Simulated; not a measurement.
**Optical response of a layer of TiBr2 (model structure)**

A sheet has no bulk dielectric constant, so the results for TiBr2 (model structure) are given per area. The structure is a model built here, which may or may not match a known phase.

Program: an electronic-structure code. Level of theory: DFT, PBE, plane-wave PAW, default files, scalar-relativistic, independent-particle optical response without local fields. Results are calculated unless marked as measured.

This is a report of a sequence of runs, with most program output left out.

## (1) The starting structure

The cell holds 3 atoms: 2 Br and 1 Ti. Cell: a = 3.559 Å, b = 3.559 Å, c = 30.302 Å, α = 90.0°, β = 90.0°, γ = 120.0°. All I replaced by Br in a single layer of TiI2. Vacuum lies along c. The height across the vacuum is the one that the program set for its solve, not the one typed.

## (2) Relaxation

Spectra hang on bond lengths, so the cell is first brought to its minimum.

This step: DFT, PBE, plane-wave PAW, default files, scalar-relativistic, relaxation.

The input, input.yaml:

```yaml
crystal:
  lattice:
    - [3.55900829, 0.0, 0.0]
    - [-1.77950415, 3.0821916, 0.0]
    - [0.0, 0.0, 19.52650579]
  atoms:
    - { symbol: Br, position: [0.0, 0.0, 0.58324962] }
    - { symbol: Br, position: [0.66666667, 0.33333333, 0.41675038] }
    - { symbol: Ti, position: [0.33333333, 0.66666667, 0.5] }
  periodic: [true, true, false]
kpoints:
  mp_grid: { grid: [9, 9, 1] }
scf:
  occupations: { method: fermi_dirac, width: 0.05 }
hamiltonian:
  xc: pbe
  pseudopotentials: { kind: paw }
output:
  forces: true
  stress: true
relax:
  f_tol: 0.02
  max_steps: 50
  cell: {}
```

Run with:

```
dft run input.yaml --threads 4 --pin off --max-ram 8192MiB --backend cpu --events-out ev --progress --plain --runs-dir out
```

Run time: 2.7 s. Hardware: 4 threads of AMD EPYC 9R45, shared host; peak memory 0.7 GiB.

With the open boundary the program solves in a cell lengthened to 30.3 Å along the normal; volumes below are of that cell.

Relaxation path:

```csv
step,energy less that of the first step (eV),largest force component (eV/Å),volume (Å³)
1,0.0000,0.2478,332.40
2,-0.0125,0.1278,326.93
3,-0.0159,0.0228,325.03
4,-0.0166,0.0043,322.62
5*,-0.0164,0.0045,322.62
```

Relaxation steps marked * repeat the geometry before them on a plane-wave basis chosen anew for their cell, so energy and pressure can jump there.

Forces are held to the 12 operations that the run works with; a distortion that breaks them can't arise in this run.

```csv
cell as run,before,after,change
a (Å),3.559,3.506,-1.5 %
b (Å),3.559,3.506,-1.5 %
```

The atoms that moved most (Å, along periodic axes as changes of fractional coordinates times the final cell, across vacuum about the mean position):

```csv
atom,dx,dy,dz,length
Br1,0.000,0.000,0.063,0.063
Br2,0.000,0.000,-0.063,0.063
```

Final coordinates:

```xyz
3
Lattice="3.5062 0.0000 0.0000 -1.7531 3.0365 0.0000 0.0000 0.0000 30.3023" Properties=species:S:1:pos:R:3
Br    0.0000    0.0000   11.4518
Br    1.7531    1.0122    8.0747
Ti    0.0000    2.0243    9.7633
```

The relaxation ends with a largest force component of 0.0045 eV/Å.

## (3) Ground state and bands

The self-consistent density comes first; it also tells whether there is a gap, which decides the occupations and the need for a Drude term.

This step: DFT, PBE, plane-wave PAW, default files, scalar-relativistic, ground state.

The cell differs from the one that the last finished run ended in (c 30.302 → 18.380 Å).

The input, input.yaml:

```yaml
crystal:
  lattice:
    - [3.5062313945, 2.8e-09, 0.0]
    - [-1.7531156997, 3.0364854577, 0.0]
    - [0.0, 0.0, 18.38]
  atoms:
    - { symbol: Br, position: [0.0, 0.0, 0.5918683911] }
    - { symbol: Br, position: [0.6666666667, 0.3333333333, 0.4081316089] }
    - { symbol: Ti, position: [0.3333333333, 0.6666666667, 0.5] }
kpoints:
  mp_grid: { grid: [9, 9, 1] }
  band_path:
    path:
      - [0.0, 0.0, 0.0]
      - [0.5, 0.0, 0.0]
      - [0.33333333, 0.33333333, 0.0]
      - [0.0, 0.0, 0.0]
    npoints: 20
scf:
  occupations: { method: fermi_dirac, width: 0.05 }
  n_extra_bands: 7
hamiltonian:
  xc: pbe
  pseudopotentials: { kind: paw }
output:
  forces: true
  stress: true
  populations: true
  write_bands: true
```

The job ended after 0.86 s (4 threads; peak memory 0.58 GiB; 2.9 s of CPU time).

Read-outs, printed or worked out from the files:

```
free energy         : -8069.1425 eV
Fermi energy        : 0.6560 eV
electrons           : 26
symmetry operations : 12
gap on the path     : 0 eV
```

There are states at the Fermi level within the smearing, so the occupations stay smeared and the carriers get a Drude term.

Electronic bands along the path, in eV, zero at the Fermi level; # counts the bands kept:

```
  point     #4     #5     #6     #7     #8    #9   #10   #11
      Γ  -3.91  -2.84  -2.84  -0.31   0.03  0.03  1.44  1.44
halfway  -4.37  -4.09  -3.50  -0.58   0.44  0.60  1.33  1.55
      M  -4.83  -4.39  -3.87  -1.05   1.07  1.26  1.73  2.21
halfway  -4.91  -4.80  -4.79  -0.43   0.89  1.12  1.53  2.13
      K  -5.37  -4.93  -4.93   0.46   0.46  0.79  1.78  1.78
halfway  -4.50  -4.31  -3.97  -0.10  -0.07  0.93  1.30  1.64
      Γ  -3.91  -2.84  -2.84  -0.31   0.03  0.03  1.44  1.44
```

## (4) Spectrum

The spectrum is a sum over vertical transitions between filled and empty bands at the fixed density, so many empty bands are needed.

This step: DFT, PBE, plane-wave PAW, default files, scalar-relativistic, independent-particle optical response without local fields.

input.yaml, the sections that differ from step 3:

```yaml
kpoints:
  mp_grid: { grid: [12, 12, 1] }
scf:
  occupations: { method: fermi_dirac, width: 0.05 }
output:
  optics:
    e_range: [0, 15]
    de: 0.05
    sigma: 0.15
    drude_damping: 0.05
    nscf_kmesh: { grid: [21, 21, 1] }
    bands: { spectra_wanted_up_to: 15 }
# crystal, hamiltonian: as in step 3
```

It took 15 s on 4 threads; peak memory 1.7 GiB.

Numbers from this step:

* strongest absorbance peak: 11.55 eV
* peak absorbance: 17.92 %
* bands summed: 67
* spectra valid up to: 21.42 eV
* program's estimate of the k-sum error in Im epsilon: 0.03 %
* electrons in the f-sum: 20.22

The absorbance of the free sheet, E ∥ x or y has structure finer than the step of the table below, so its rows give means over 0.5 eV, whole bins alone (the curve runs from 0.3 to 15 eV). Peaks (eV: height): 5.50: 12.1, 8.20: 13.7, 9.90: 16.7, 11.55: 17.9, 12.55: 13.5.

The absorbance of the free sheet, E ∥ x or y by photon energy; means over each step:

| photon energy (eV) | absorbance of the free sheet, E ∥ x or y (%) |
| --- | --- |
| 1.0 | 0.773 |
| 1.5 | 0.687 |
| 2.0 | 0.443 |
| 2.5 | 0.332 |
| 3.0 | 1.13 |
| 3.5 | 0.873 |
| 4.0 | 0.981 |
| 4.5 | 4.22 |
| 5.0 | 6.76 |
| 5.5 | 11.7 |
| 6.0 | 11.2 |
| 6.5 | 9.24 |
| 7.0 | 5.89 |
| 7.5 | 5.49 |
| 8.0 | 11.9 |
| 8.5 | 11.5 |
| 9.0 | 10.0 |
| 9.5 | 10.1 |
| 10.0 | 14.4 |
| 10.5 | 11.9 |
| 11.0 | 13.9 |
| 11.5 | 16.3 |
| 12.0 | 11.6 |
| 12.5 | 12.4 |
| 13.0 | 11.6 |
| 13.5 | 10.4 |
| 14.0 | 8.40 |
| 14.5 | 5.88 |

The Im polarisability per area, E ∥ x or y has structure finer than the step of the table below, so its rows give means over 0.5 eV, whole bins alone (the curve runs from 0.3 to 15 eV). Peaks (eV: height): 3.05: 0.753, 5.45: 3.99, 8.20: 3.05, 9.90: 3.21, 11.55: 3.01.

Im polarisability per area, E ∥ x or y against photon energy; means over each step:

photon energy (eV), Im polarisability per area, E ∥ x or y (Å) and a bar:
```
      1.0        1.3 #########
      1.5        0.7 ####
      2.0        0.4 #
      2.5        0.2 
      3.0        0.6 ###
      3.5        0.4 ##
      4.0        0.4 #
      4.5        1.5 ###########
      5.0        2.3 #################
      5.5        3.8 ##############################
      6.0        3.3 ##########################
      6.5        2.5 ###################
      7.0        1.4 ##########
      7.5        1.2 ########
      8.0        2.7 ####################
      8.5        2.4 ##################
      9.0        2.0 ###############
      9.5        1.9 ##############
     10.0        2.7 ####################
     10.5        2.0 ###############
     11.0        2.3 ##################
     11.5        2.7 #####################
     12.0        1.7 #############
     12.5        1.8 #############
     13.0        1.6 ############
     13.5        1.4 ##########
     14.0        1.0 #######
     14.5        0.7 ####
```

Table of Re polarisability per area, E ∥ x or y by photon energy:

photon energy (eV), Re polarisability per area, E ∥ x or y (Å) and a bar from the least value:
```
      0.5        -50 
      1.0        -10 #######################
      1.5         -3 ##########################
      2.0         -1 ############################
      2.5          0 #############################
      3.0          1 #############################
      3.5          1 #############################
      4.0          2 ##############################
      4.5          3 ##############################
      5.0          3 ##############################
      5.5          2 #############################
      6.0          1 #############################
      6.5          0 ############################
      7.0          0 #############################
      7.5          1 #############################
      8.0          1 #############################
      8.5          0 ############################
      9.0          0 ############################
      9.5          1 #############################
     10.0          0 ############################
     10.5          0 ############################
     11.0          0 ############################
     11.5         -1 ############################
     12.0         -1 ############################
     12.5         -1 ############################
     13.0         -1 ############################
     13.5         -1 ############################
     14.0         -1 ############################
     14.5         -1 ############################
     15.0         -1 ############################
```

## (5) Results

| Item | Value |
| --- | --- |
| gap on the path | 0 eV |
| strongest absorbance peak | 11.5 eV |
| peak absorbance | 17.9 % |

In words: At this level (PBE, independent particles) the TiBr2 sheet is metallic or nearly so and absorbs 0.4 % of green light at normal incidence. In the base run the highest peak of the absorbance, the carriers’ rise at the lowest energies apart, is 17.9 % of normally incident light, at 11.55 eV (E ∥ x, up to 15 eV). The carriers' damping of 0.05 eV is typed, not computed; it shapes the response at the lowest energies. The run has no spin polarisation; magnetic order or correlation, untested here, could change the spectrum. In the base run the cell is 18.4 Å high, and the in-plane polarisability is (ε − 1) times that height over 4π; a run in another cell uses its own height. The Fermi-Dirac width of 0.05 eV acts as an electron temperature of 580 K in the carriers' term.

[Logs are printed without paths, hosts, clocks, repeated set-up lines and the standing remarks that a program may print on its own settings, such as how far it seeks lower states.]

[Hosts, paths, dates, database ids (printed as entryN), source tags and the programs' standing remarks are cut or masked in the printed files.]
